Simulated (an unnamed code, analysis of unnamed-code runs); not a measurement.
# SrCl2 (Fm-3m):V_Cl, thermodynamic levels from a 48-atom cell

Wanted: the transition levels of a vacancy in SrCl2 (Fm-3m), from a cell of 48 host atoms with 1 Cl taken out.

Main program and level: unnamed code; place-levels on PBE runs: charge-transition levels and formation energies with image-charge correction and potential alignment at the atomic sites.

## Step 1: Starting point

The cell holds 47 atoms: 16 Sr and 31 Cl. Cell: a = 12.192 Å, b = 12.192 Å, c = 12.192 Å, α = 109.5°, β = 109.5°, γ = 109.5°. It derives from SrCl2 (space group Fm-3m). Nearest the centre at fractional (0.500, 0.500, 0.250): Sr10 at 3.05 Å, Sr7 at 3.05 Å, Sr16 at 3.05 Å, Sr11 at 3.05 Å, Cl37 at 3.52 Å, Cl41 at 3.52 Å, Cl38 at 3.52 Å, Cl43 at 3.52 Å.

The host's dielectric constants go in as inputs: 2.88 for the electrons alone, 8.52 with the ions, computed on the host (DFPT, PBE).

The cell's shortest repeat is 12.2 Å.

## Step 2: What was run first

Levels follow from differences of total energies between charge states, each relaxed by itself.

Random displacements of about 0.05 Å break the site symmetry at the start, so that the relaxation can reach a distorted minimum if there is one. Forces are taken at the zone centre alone. The cell holds 1 electron fewer than the neutral one, with a uniform background that keeps it neutral on the whole.

The sampling was tested on the host first: at the k-points planned (1x1x1 Gamma-centred) its energy lies 0.004 eV an atom from the dense-mesh value, under the bound of 0.02 eV set for this test; that bounds the host's error, not the defect's.

One of the inputs; charge, spin and start change from state to state.

qp1.relax_smeared/input.yaml reads:

```yaml
crystal:
  lattice:
    - [-7.03877267, 7.03877267, 7.03877267]
    - [7.03877267, -7.03877267, 7.03877267]
    - [7.03877267, 7.03877267, -7.03877267]
  atoms:
    - { symbol: Sr, position: [0.0, 0.0, 0.0] }
    - { symbol: Sr, position: [0.0, 0.25, 0.75] }
    - { symbol: Sr, position: [0.0, 0.5, 0.5] }
[... 4 atom lines left out ...]
    - { symbol: Sr, position: [0.25, 0.75, 0.0] }
[... 2 atom lines left out ...]
    - { symbol: Sr, position: [0.5, 0.5, 0.0] }
    - { symbol: Sr, position: [0.5, 0.75, 0.75] }
[... 4 atom lines left out ...]
    - { symbol: Cl, position: [0.0, 0.0, 0.25] }
[... 1 atom line left out ...]
    - { symbol: Cl, position: [0.0, 0.5, 0.75] }
[... 1 atom line left out ...]
    - { symbol: Cl, position: [0.25, 0.0, 0.0] }
    - { symbol: Cl, position: [0.25, 0.25, 0.75] }
    - { symbol: Cl, position: [0.25, 0.5, 0.5] }
    - { symbol: Cl, position: [0.25, 0.75, 0.25] }
    - { symbol: Cl, position: [0.5, 0.0, 0.75] }
[... 1 atom line left out ...]
    - { symbol: Cl, position: [0.5, 0.5, 0.25] }
[... 1 atom line left out ...]
    - { symbol: Cl, position: [0.75, 0.0, 0.5] }
    - { symbol: Cl, position: [0.75, 0.25, 0.25] }
    - { symbol: Cl, position: [0.75, 0.5, 0.0] }
[... 6 atom lines left out ...]
    - { symbol: Cl, position: [0.25, 0.25, 0.25] }
    - { symbol: Cl, position: [0.25, 0.5, 0.0] }
[... 2 atom lines left out ...]
    - { symbol: Cl, position: [0.5, 0.25, 0.0] }
[... 1 atom line left out ...]
    - { symbol: Cl, position: [0.5, 0.75, 0.5] }
[... 2 atom lines left out ...]
    - { symbol: Cl, position: [0.75, 0.5, 0.5] }
    - { symbol: Cl, position: [0.75, 0.75, 0.25] }
  supercell: [1, 1, 1]
  defects: [{ vacancy: 26 }]
total_charge: 1
basis:
  ecutwfc: 420
  xc_grid: 2
hamiltonian:
  xc: pbe
kpoints:
  mp_grid: { grid: [1, 1, 1] }
scf:
  occupations: { method: fermi_dirac, width: 0.01 }
  max_iter: 60
output:
  forces: true
  charged_corrections: { epsilon: 2.88, static_epsilon: 8.52 }
relax:
  f_tol: 0.01
  max_steps: 80
  random_displacement: { amplitude: 0.05, seed: 7 }
checkpoint:
  write: "../qp1.relax_smeared.run"
  compress: false
  write_wavefunctions: true
  write_every: 100000
```

Launch:

```bash
$ dft run input.yaml --threads 4 --pin off --max-ram 7536MiB --backend cpu --events-out ev --progress --plain --runs-dir out
```

The run of this state that the levels use, under PBE:

qp1.point/input.yaml reads:

```yaml
crystal:
  checkpoint: "../qp1.relax_smeared.run"
  host: checkpoint
total_charge: 1
basis:
  ecutwfc: 420
  xc_grid: 2
hamiltonian:
  xc: pbe
kpoints:
  mp_grid: { grid: [1, 1, 1] }
scf:
  occupations: { method: fermi_dirac, width: 0.01 }
  max_iter: 60
output:
  forces: true
  eigenvalues: true
  charged_corrections:
    epsilon: 2.88
    static_epsilon: 8.52
    defect_position: [0.5, 0.5, 0.25]
  eigenstates: { localisation: true }
  populations: true
  band_densities: [{ bands: [v1, v1] }, { bands: [c1, c1] }]
  write_density: true
  write_potential: true
  volumetric_format: npy
checkpoint:
  read: "../qp1.relax_smeared.run"
  write: "../qp1.point.run"
  compress: false
  write_wavefunctions: false
  write_every: 100000
```

Relaxations under PBE at the zone centre alone; times on 4 threads of Intel Xeon 6975P-C (Granite Rapids), shared host:

```
charge  moment (μB)  occupations    outcome  steps  largest displacement against the far atoms (Å)  time
    +1            0  fermi-dirac  converged      5                                            0.29  16 s
     0            1  fermi-dirac  converged      4                                            0.08  25 s
```

Single points under PBE at the zone centre alone; times on 4 threads of Intel Xeon 6975P-C (Granite Rapids), shared host:

```
charge  moment (μB)  occupations    outcome   time
    +1            0  fermi-dirac  converged  3.5 s
     0            1  fermi-dirac  converged   10 s
```

Distances (Å) from the ideal centre to the nearest atoms after relaxation with PBE:

```
charge  moment (μB)       1.       2.       3.       4.       5.       6.
     0            1  Sr 3.06  Sr 3.06  Sr 3.07  Sr 3.07  Cl 3.43  Cl 3.44
    +1            0  Cl 3.22  Cl 3.22  Cl 3.22  Cl 3.23  Cl 3.23  Cl 3.23
```

## Step 3: place-levels, PBE

A charged cell interacts with its images and the background, and its potential has another zero than the host's. place-levels removes the first by a point-charge model, screened by the static dielectric constant since the ions have relaxed around the charge, and the second by comparing potentials at atoms far from the defect.

The host is a run of the defect-free crystal in the same cutoffs, grids and k-points, so that basis and sampling errors cancel in part in the differences. Its band edges come from a run of the primitive cell that searches the zone for them. Chemical potentials are energies per atom of Cl (Cl2 molecule), run with the same functional and cutoff.

levels.point.yaml reads:

```yaml
host:
  run: host.point.run
  levels_from: { run: edges.point.run }
states: [qp1.point.run, q0_M1.point.run]
geometry_from:
  qp1.point.run: qp1.relax_smeared.run
  q0_M1.point.run: q0_M1.relax_smeared.run
chemical_potentials:
  Cl:
    energy: -1079.444193
    dataset: "<sha256 of the dataset>"
epsilon: 2.88
static_epsilon: 8.52
vertical:
  - { from: qp1.point.run, to: qp1.point_neutral.run }
```

Launch:

```bash
$ dft place-levels levels.point.yaml -- --threads 4 --pin off --max-ram 7536MiB
```

Numbers of over 12 decimals in the logs are rounded to 6 here.

The log of the run:

```text
[... repeated set-up lines and file paths are left out, and long positions are rounded to six places ...]
(+1/0) 4.470 eV above the valence edge, 0.770 eV under the conduction edge
formation energy of charge +1: -0.166 eV with the Fermi level at the valence edge
formation energy of charge 0: +4.303 eV with the Fermi level at the valence edge
vertical +1 to 0: no energy, since no alignment is typed
  the change from vertical[0].from (qp1.point.run) to vertical[0].to (qp1.point_neutral.run): by its potential at epsilon 2.88 it stands at 0.499 0.500 0.250, with an rms radius of about 4.3 Å (2.5 2.5 2.5 Å across the planes of the cell's vectors); [...]
  edges by pbe of host.levels_from (edges.point.run), its mesh sampled to repeats of 34.84 Å (the valence edge -0.006 eV and the conduction edge -0.004 eV from those of the host's own run), gap 5.240 eV; the host is sampled to repeats of 12.19 Å
  the defect's cells are sampled to repeats of 12.19 Å, like sampling
  charge +1: -90295.0916 eV with its correction of +0.010 eV, at epsilon 8.52, aligned at sites: -0.2088 eV, mean over 13 atomic sites at or beyond 6.10 Å from the defect at [0.5000, 0.5000, 0.2500], with +0.000000 for the charge's moments and without [...]
  charge 0: +0.000 eV for its dipole among its images, +0.000 omitted
  of states[0] (qp1.point.run): it parts from the run at its places by a charge that spreads by about 2.5 Å along one vector (1.7 Å or more is wide), by its potential at epsilon 2.88, taken for that of held ions (one typed too small widens it), where the cell [...]
  of states[1] (q0_M1.point.run): its only k-point is the zone centre, where a defect's energies can be off by tenths of an eV or more: see "From the zone centre to a mesh" in the quickstart; stability_check_not_made
  of vertical[0].from (qp1.point.run): its only k-point is the zone centre, where a defect's energies can be off by tenths of an eV or more: see "From the zone centre to a mesh" in the quickstart; [...]
  of vertical[0].to (qp1.point_neutral.run): its only k-point is the zone centre, where a defect's energies can be off by tenths of an eV or more: see "From the zone centre to a mesh" in the quickstart
```

Run time: 0.14 s. Hardware: 4 threads of Intel Xeon 6975P-C (Granite Rapids), shared host.

Levels between the charges placed, in eV above the valence top:

```csv
,gap (eV),(+1/0)
PBE,5.24,4.47
```

Corrections by state:

| charge | moment (μB) | image terms and alignment (eV) | band filling (eV) | ε used | over the lowest of its charge, as the program ranks them, band filling apart (eV) |
| --- | --- | --- | --- | --- | --- |
| +1 | 0.0 | 0.010 | - | 8.52 | 0.000 |
| 0 | 1.0 | 0.000 | - | - | 0.000 |

The charged structures listed were also run neutral, and place-levels reads from each pair, by the potential or the spins, how wide the charge is by which they differ; that can be the carrier of either run.

| charge | rms radius (Å) | spread where it is widest against the cell (Å) | wide from (Å) | reading |
| --- | --- | --- | --- | --- |
| +1 | 4.3 | 2.49 | 1.72 | wide |

The neutral runs of these pairs need not share the spin of the lowest neutral state, and very wide values only mean spread over the cell.

From the program's caveats on the states, each cut to its opening words:

- charge +1: it parts from the run at its places by a charge that spreads by about 2.5 Å along one vector (1.7 Å or more is wide), by its potential at epsilon 2.88, taken [...]
- charge +1, 0 (1 μB): its only k-point is the zone centre, where a defect's energies can be off by tenths of an eV or more
- charge +1: its alignment with the host at atomic sites is doubtful: the mean over the far sites moves by -0.2731 eV from their farther parts to their nearer, more than [...]
- charge 0 (1 μB): flagged: stability check not made

Chemical potentials of the elements' reference phases, run alike. Formation energies (elemental references), with the Fermi level at the valence top and at the conduction bottom (gap 5.24 eV):

| charge | at valence top (eV) | at conduction bottom (eV) | correction included (eV) |
| --- | --- | --- | --- |
| +1 | -0.17 | 5.07 | 0.01 |
| 0 | 4.30 | 4.30 | 0.00 |

| Fermi level (eV) | lowest formation energy (eV) |
| --- | --- |
| 0.00 | -0.17 |
| 0.48 | 0.31 |
| 0.95 | 0.79 |
| 1.43 | 1.26 |
| 1.90 | 1.74 |
| 2.38 | 2.21 |
| 2.86 | 2.69 |
| 3.34 | 3.17 |
| 3.81 | 3.65 |
| 4.29 | 4.12 |
| 4.76 | 4.30 |
| 5.24 | 4.30 |

## Step 4: Summary of results

```json
{"gap of the host": "5.24 eV (PBE)", "level (plus 1/0)": "4.47 eV above the valence top", "lowest of the charges placed, just above the valence top (0.02 eV)": "+1", "lowest of the charges placed, just below the conduction bottom (0.02 eV)": "0", "lowest formation energy at mid-gap of the charges run, elemental references": "2.45 eV"}
```

What this shows: Of the charges placed (0 and +1), the lowest changes at 4.47 eV (+1/0) above the valence top, in a gap of 5.24 eV. Charges above +1 and below 0 were not placed, so these runs say nothing of levels that involve them. States placed: +1 at 0 μB; 0 at 1 μB. Other spin states or structures, where not listed, weren't placed. The program doubts the alignment of potentials for at least one state, a sign that the cell is small. Limits: sampling at the zone centre alone can move energies of charged and open-shell states by tenths of an eV or more in cells of this size; PBE makes the gap too small and tends to spread out bound carriers; where a gas molecule sets a chemical potential or the host's formation energy, its binding is uncorrected.

[Logs are printed without paths, hosts, clocks, repeated set-up lines and the standing remarks that a program may print on its own settings, such as how far it seeks lower states.]

[Hosts, paths, dates, database ids (printed as entryN), source tags and the programs' standing remarks are cut or masked in the printed files.]

[Where a table of states has a column of steps, it counts the stored structures, which are thinned; the runs took as many ionic steps or more.]

[A defect's name tells the site on which it was built; relaxed atoms can leave that site.]

[For some hosts the program warned that the k-mesh of the response run may be too coarse for force constants and the static dielectric constant; such warnings are not shown here.]
